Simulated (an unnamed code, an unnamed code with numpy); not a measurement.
# AcBr3: photoexcited carriers and the lattice, part 2 of 3

What does a dense electron–hole plasma do to the lattice of AcBr3?

unnamed code; DFT PBEsol, scalar-relativistic, plane waves, PAW.

So far: The structure; Run at the given cell.

The database entry behind the starting cell is an old determination (1948), so it need not match the best structure at ambient conditions.

## 3. Ground state, excited electrons 0 e/cell

A single point: the atoms stay put, and the electrons are solved self-consistently.

input.yaml

```yaml
crystal:
  lattice:
    - [8.0699999951, 0.0, 0.0]
    - [-4.0349999975, 6.9888250043, 0.0]
    - [0.0, 0.0, 4.69]
  atoms:
    - { symbol: Ac, position: [0.3333333333, 0.6666666667, 0.25] }
    - { symbol: Ac, position: [0.6666666667, 0.3333333333, 0.75] }
    - { symbol: Br, position: [0.386837846, 0.3010796693, 0.25] }
    - { symbol: Br, position: [0.0857581767, 0.386837846, 0.75] }
    - { symbol: Br, position: [0.6989203307, 0.0857581767, 0.25] }
    - { symbol: Br, position: [0.613162154, 0.6989203307, 0.75] }
    - { symbol: Br, position: [0.9142418233, 0.613162154, 0.25] }
    - { symbol: Br, position: [0.3010796693, 0.9142418233, 0.75] }
kpoints:
  mp_grid: { grid: [6, 6, 8] }
hamiltonian:
  xc: pbesol
scf:
  occupations: { method: fermi_dirac, width: 0.026 }
  n_extra_bands: 14
output:
  forces: true
  stress: true
  eigenvalues: true
  populations: true
```

On the command line:

```console
$ dft run input.yaml --threads 4 --pin off --max-ram 9216MiB --backend cpu --events-out ev --progress --plain --runs-dir out
```

Numbers of over 12 decimals in the logs are rounded to 6 here.

The program printed:

```text
[...]
Crystal: 8 atoms, lattice volume = 264.515 Å³
Basis set: ecut = 590 eV, 8635 PW (Γ), exchange–correlation on 144×144×90 points (8 copies of the dense FFT grid, shifted against one another)
Bands: 56, of which v1, the nominal top of the filled ones, is band 42 counted from 1 (41 counted from 0)
Symmetry: 12 space group operations
[...]
k-points: 40 of 288
[...]
SCF iter   1: F=—  HF=-48160.166221 eV  |F-HF|=—  |Δ(HF+E_count)|=         —  Δρ=5.98e-2  dr2=3.10e1  ethr=3.10e-3  ⟨swp⟩=17.9  Hψ=17562  notcnv=0
[...]
SCF iter   9: F=-48152.430077 eV  HF=-48152.430077 eV  |F-HF|=6.74e-9  |Δ(HF+E_count)|=   6.98e-7  Δρ=1.55e-6  dr2=8.59e-9  ethr=1.19e-10  ⟨swp⟩=27.9  Hψ=18925  notcnv=0
SCF 1 converged in 9 iterations: F = -48152.430077 eV  dr2 = 8.59e-9
[...]
SCF converged after 9 iterations
Free energy (F): -48152.430077 eV
[...]
Internal energy: -48152.430077 eV  (E = F + TS)
E sigma→0 (E₀):  -48152.430077 eV
Fermi energy:    7.045488 eV
[...]
--- Forces (eV/Å), atoms counted from 1 ---
  atom   1  Ac     0.00000000    -0.00000000     0.00000000
  atom   2  Ac     0.00000000     0.00000000    -0.00000000
  atom   3  Br     0.00008523    -0.00009240    -0.00000000
  atom   4  Br     0.00012263     0.00002761     0.00000000
  atom   5  Br     0.00003741     0.00012001     0.00000000
  atom   6  Br    -0.00008523     0.00009240     0.00000000
  atom   7  Br    -0.00012263    -0.00002761    -0.00000000
  atom   8  Br    -0.00003741    -0.00012001    -0.00000000
  max |Σ_I F_I| component: 1.14e-18 eV/Å
--- Stress (GPa, compression-positive) ---
       -0.330055      -0.000000       0.000000
        0.000000      -0.330055       0.000000
        0.000000       0.000000      -0.584532
  P = ⅓ Tr σ = -0.4149 GPa (-4.149 kbar)
--- Band table (eV; the first three rows and the last of 40) ---
  k-point 0: bands = [... 38 lower, 4.4780, 4.9399, 4.9989, 4.9989, 9.0199, 9.6353, 9.6353, 9.7746, ... 10 higher]
  k-point 1: bands = [... 38 lower, 4.4572, 4.6631, 4.9035, 4.9035, 9.1385, 9.6038, 9.6038, 10.1631, ... 10 higher]
  k-point 2: bands = [... 38 lower, 4.2445, 4.3741, 4.6991, 4.6991, 9.4279, 9.6545, 9.6545, 10.3980, ... 10 higher]
  k-point 39: bands = [... 38 lower, 4.5777, 4.5777, 4.6954, 4.6954, 10.3637, 10.3637, 10.4210, 10.4210, ... 10 higher]
--- Löwdin populations: 8 sites ---
  site symbol       q [e]
     0     Ac     20.8879
     1     Ac     20.8879
     2     Br      7.0124
     3     Br      7.0124
     4     Br      7.0124
     5     Br      7.0124
     6     Br      7.0124
     7     Br      7.0124
  spilling = 0.001783 (of n_electrons = 84.000000)
```

Wall time 26 s (4 threads of Arm Neoverse V2, shared host); peak memory 1.7 GiB; 1.7 min of CPU time.

At this level the gap is 4.02 eV on the k-mesh of the self-consistent run, which can miss the band edges.

## 4. Phonons

The force constants come from forces on displaced atoms.

input.yaml: that of step 3 with these lines changed.

```diff
@@ -22,5 +22,5 @@
 output:
-  forces: true
-  stress: true
   eigenvalues: true
-  populations: true
+phonons:
+  method: fd
+  supercell: [1, 1, 1]
```

The program printed:

```text
[...]
Crystal: 8 atoms, lattice volume = 264.515 Å³
Basis set: ecut = 590 eV, 8635 PW (Γ), exchange–correlation on 144×144×90 points (8 copies of the dense FFT grid, shifted against one another)
Bands: 56, of which v1, the nominal top of the filled ones, is band 42 counted from 1 (41 counted from 0)
Symmetry: 12 space group operations
k-points: 40 of 288
[...]
SCF iter   1: F=—  HF=-48160.166221 eV  |F-HF|=—  |Δ(HF+E_count)|=         —  Δρ=5.98e-2  dr2=3.10e1  ethr=3.10e-3  ⟨swp⟩=17.9  Hψ=17562  notcnv=0
[...]
SCF iter  11: F=-48152.430077 eV  HF=-48152.430077 eV  |F-HF|=0.00e0  |Δ(HF+E_count)|=  4.95e-10  Δρ=6.69e-8  dr2=1.22e-11  ethr=1.00e-12  ⟨swp⟩=28.1  Hψ=19066  notcnv=0
SCF 1 converged in 11 iterations: F = -48152.430077 eV  dr2 = 1.22e-11
[...]
Symmetry: 1 space group operations
k-points: 148 of 288 (time reversal used)
[...]
SCF iter   7: F=-48152.430060 eV  HF=-48152.430060 eV  |F-HF|=1.46e-11  |Δ(HF+E_count)|=  1.46e-11  Δρ=2.95e-8  dr2=3.14e-12  ethr=1.00e-12  ⟨swp⟩=7.0  Hψ=40918  notcnv=0
SCF 2 converged in 7 iterations: F = -48152.430060 eV  dr2 = 3.14e-12
[...]
SCF iter   3: F=-48152.430060 eV  HF=-48152.430060 eV  |F-HF|=0.00e0  |Δ(HF+E_count)|=   1.66e-9  Δρ=8.33e-8  dr2=3.95e-12  ethr=1.00e-12  ⟨swp⟩=7.0  Hψ=47237  notcnv=0
SCF 3 converged in 3 iterations: F = -48152.430060 eV  dr2 = 3.95e-12
Symmetry: 2 space group operations
k-points: 100 of 288 (time reversal used)
[...]
SCF iter   6: F=-48152.430066 eV  HF=-48152.430066 eV  |F-HF|=1.46e-11  |Δ(HF+E_count)|=  1.02e-10  Δρ=3.61e-8  dr2=5.89e-12  ethr=1.00e-12  ⟨swp⟩=7.0  Hψ=29951  notcnv=0
SCF 4 converged in 6 iterations: F = -48152.430066 eV  dr2 = 5.89e-12
[...]
SCF iter   3: F=-48152.430066 eV  HF=-48152.430066 eV  |F-HF|=7.28e-12  |Δ(HF+E_count)|=  3.64e-11  Δρ=2.24e-8  dr2=1.63e-12  ethr=1.00e-12  ⟨swp⟩=6.1  Hψ=27658  notcnv=0
SCF 5 converged in 3 iterations: F = -48152.430066 eV  dr2 = 1.63e-12
[...]
SCF iter   7: F=-48152.430068 eV  HF=-48152.430068 eV  |F-HF|=7.28e-12  |Δ(HF+E_count)|=  7.28e-12  Δρ=1.33e-8  dr2=7.48e-13  ethr=1.00e-12  ⟨swp⟩=7.0  Hψ=38968  notcnv=0
SCF 6 converged in 7 iterations: F = -48152.430068 eV  dr2 = 7.48e-13
[...]
SCF iter   3: F=-48152.430068 eV  HF=-48152.430068 eV  |F-HF|=1.46e-11  |Δ(HF+E_count)|=  3.64e-11  Δρ=2.37e-8  dr2=1.43e-12  ethr=1.00e-12  ⟨swp⟩=6.0  Hψ=41306  notcnv=0
SCF 7 converged in 3 iterations: F = -48152.430068 eV  dr2 = 1.43e-12
SCF converged after 11 iterations
Free energy (F): -48152.430077 eV
[...]
Internal energy: -48152.430077 eV  (E = F + TS)
E sigma→0 (E₀):  -48152.430077 eV
Fermi energy:    7.045485 eV
[...]
--- Forces (eV/Å), atoms counted from 1 ---
  atom   1  Ac     0.00000000    -0.00000000     0.00000000
  atom   2  Ac    -0.00000000     0.00000000    -0.00000000
  atom   3  Br     0.00008908    -0.00009284    -0.00000000
  atom   4  Br     0.00012495     0.00003073     0.00000000
  atom   5  Br     0.00003586     0.00012357     0.00000000
  atom   6  Br    -0.00008908     0.00009284     0.00000000
  atom   7  Br    -0.00012495    -0.00003073    -0.00000000
  atom   8  Br    -0.00003586    -0.00012357    -0.00000000
  max |Σ_I F_I| component: 2.28e-18 eV/Å
--- Band table (eV; the first three rows and the last of 40) ---
  k-point 0: bands = [... 38 lower, 4.4781, 4.9399, 4.9989, 4.9989, 9.0199, 9.6353, 9.6353, 9.7746, ... 10 higher]
  k-point 1: bands = [... 38 lower, 4.4572, 4.6631, 4.9035, 4.9035, 9.1384, 9.6037, 9.6037, 10.1631, ... 10 higher]
  k-point 2: bands = [... 38 lower, 4.2445, 4.3741, 4.6991, 4.6991, 9.4279, 9.6545, 9.6545, 10.3980, ... 10 higher]
  k-point 39: bands = [... 38 lower, 4.5777, 4.5777, 4.6954, 4.6954, 10.3637, 10.3637, 10.4210, 10.4210, ... 10 higher]
--- Phonons: 6 displaced members + reference (amplitude 0.0025 Å, Σ member SCF iterations 29) ---
  symmetry images taken by strict's conditions (phonons.symmetry_images: auto; settled by no image being taken that strict refuses)
  ASR residual: 4.916e-4 → 0.000e0 eV/Å²; symmetrization residual: 1.360e-4 eV/Å²
  largest component of a force at the reference: 1.2e-4 eV/Å
  ASR residual per site (eV/Å²): 4.92e-4 4.92e-4 1.46e-4 1.70e-4 1.60e-4 1.46e-4 1.70e-4 1.60e-4
  Γ frequencies (cm⁻¹): 0.00 0.00 0.00 56.65 65.68 65.68 73.83 97.46 97.46 103.62 103.64 106.12 106.12 110.05 110.05 111.47 111.47 115.58 115.58 120.73 124.87 124.87 128.51 148.17
  density of states and harmonic sums: on the 9×9×13 q-mesh, interpolated from the force constants of a 1×1×1 supercell (no non-analytic term)
  largest difference from the sums on the solved wave vectors: F 7.04e-1 eV, S 9.62e-4 and C_V 2.58e-4 eV/K
  zero-point energy: 0.143751 eV/cell   skipped modes (ω ≤ 0): 3   left out of the sums: 1.19e-4 of the cell's modes: C_V's classical limit lies that fraction below 3 k_B per atom; for a crystal, a wire or a layer, F and S can be off by more, and a phonons.interpolated_qmesh denser along its periods is the remedy for the sampling
```

Wall time 5.4 min (4 threads); peak memory 3.2 GiB; 21 min of CPU time.

Numbers from this step:

* point group: 6/m

## 5. Self-consistent run, excited carriers

input.yaml: that of step 4 with these lines changed.

```diff
@@ -19,8 +19,8 @@
 scf:
-  occupations: { method: fermi_dirac, width: 0.026 }
+  occupations: { method: fermi_dirac, width: 0.026, conduction_electrons: 0.08 }
   n_extra_bands: 14
 output:
+  forces: true
+  stress: true
   eigenvalues: true
-phonons:
-  method: fd
-  supercell: [1, 1, 1]
+  populations: true
```

The program printed:

```text
[...]
Crystal: 8 atoms, lattice volume = 264.515 Å³
Basis set: ecut = 590 eV, 8635 PW (Γ), exchange–correlation on 144×144×90 points (8 copies of the dense FFT grid, shifted against one another)
Bands: 57, of which v1, the nominal top of the filled ones, is band 42 counted from 1 (41 counted from 0)
Symmetry: 12 space group operations
[...]
k-points: 40 of 288
[...]
k-point 39: bands = [... 38 lower, 4.5636, 4.5636, 4.6811, 4.6811, 10.3722, 10.3722, 10.4286, 10.4286, ... 11 higher]
--- Löwdin populations: 8 sites ---
  site symbol       q [e]
     0     Ac     20.9085
     1     Ac     20.9085
     2     Br      7.0051
     3     Br      7.0051
     4     Br      7.0051
     5     Br      7.0051
     6     Br      7.0051
     7     Br      7.0051
  spilling = 0.001815 (of n_electrons = 84.000000)
[key lines of the parts left out:]
SCF converged after 9 iterations
Free energy (F): -48152.101690 eV
Fermi energy:    7.095611 (holes 4.986307, electrons 9.204916) eV
P = ⅓ Tr σ = -0.4217 GPa (-4.217 kbar)
```

Run time: 25 s. Hardware: 4 threads; peak memory 1.7 GiB.

## 6. Self-consistent run, excited carriers

input.yaml: that of step 5 with these lines changed.

```diff
@@ -19,3 +19,3 @@
 scf:
-  occupations: { method: fermi_dirac, width: 0.026, conduction_electrons: 0.08 }
+  occupations: { method: fermi_dirac, width: 0.026, conduction_electrons: 0.32 }
   n_extra_bands: 14
```

The program printed:

```text
[...]
Crystal: 8 atoms, lattice volume = 264.515 Å³
Basis set: ecut = 590 eV, 8635 PW (Γ), exchange–correlation on 144×144×90 points (8 copies of the dense FFT grid, shifted against one another)
Bands: 57, of which v1, the nominal top of the filled ones, is band 42 counted from 1 (41 counted from 0)
Symmetry: 12 space group operations
[...]
k-points: 40 of 288
[...]
k-point 39: bands = [... 38 lower, 4.5216, 4.5216, 4.6379, 4.6379, 10.4031, 10.4031, 10.4565, 10.4565, ... 11 higher]
--- Löwdin populations: 8 sites ---
  site symbol       q [e]
     0     Ac     20.9672
     1     Ac     20.9672
     2     Br      6.9836
     3     Br      6.9836
     4     Br      6.9836
     5     Br      6.9836
     6     Br      6.9836
     7     Br      6.9836
  spilling = 0.001954 (of n_electrons = 84.000000)
[key lines of the parts left out:]
SCF converged after 11 iterations
Free energy (F): -48151.046914 eV
Fermi energy:    7.147082 (holes 4.883972, electrons 9.410191) eV
P = ⅓ Tr σ = -0.3969 GPa (-3.969 kbar)
```

Run time: 27 s. Hardware: 4 threads; peak memory 1.7 GiB.

## 7. The series

This step: DFT PBEsol, scalar-relativistic, plane waves, PAW (unnamed code with numpy post-processing).

At the cell of the ground state; adiabatic phonons, no LO-TO term. Series, by row:

```
x electrons a cell held in the conduction bands (e/cell)  carriers (cm^-3)  pressure change (GPa)  gap between the band sets (eV)  Fermi level - valence top (eV)  largest force component (eV/Å)  highest Γ mode (cm⁻¹)  lowest optical Γ mode (cm⁻¹)  lowest mode off Γ (cm⁻¹)
                                                       0                 0                      0                           4.021                               -                         1.00e-4                  148.2                          56.6                         -
                                                    0.08           3.02e20                 -0.007                           4.038                               -                          0.0196                      -                             -                         -
                                                    0.32           1.21e21                  0.018                           4.095                               -                          0.0603                      -                             -                         -
```

(Part 2 of 3 ends here.)

[Launcher and loader lines and one remark on files are left out of these logs.]

[Logs are printed without paths, hosts, clocks, repeated set-up lines and the standing remarks that a program may print on its own settings, such as how far it seeks lower states.]

[Hosts, paths, dates, database ids (printed as entryN), source tags and the programs' standing remarks are cut or masked in the printed files.]
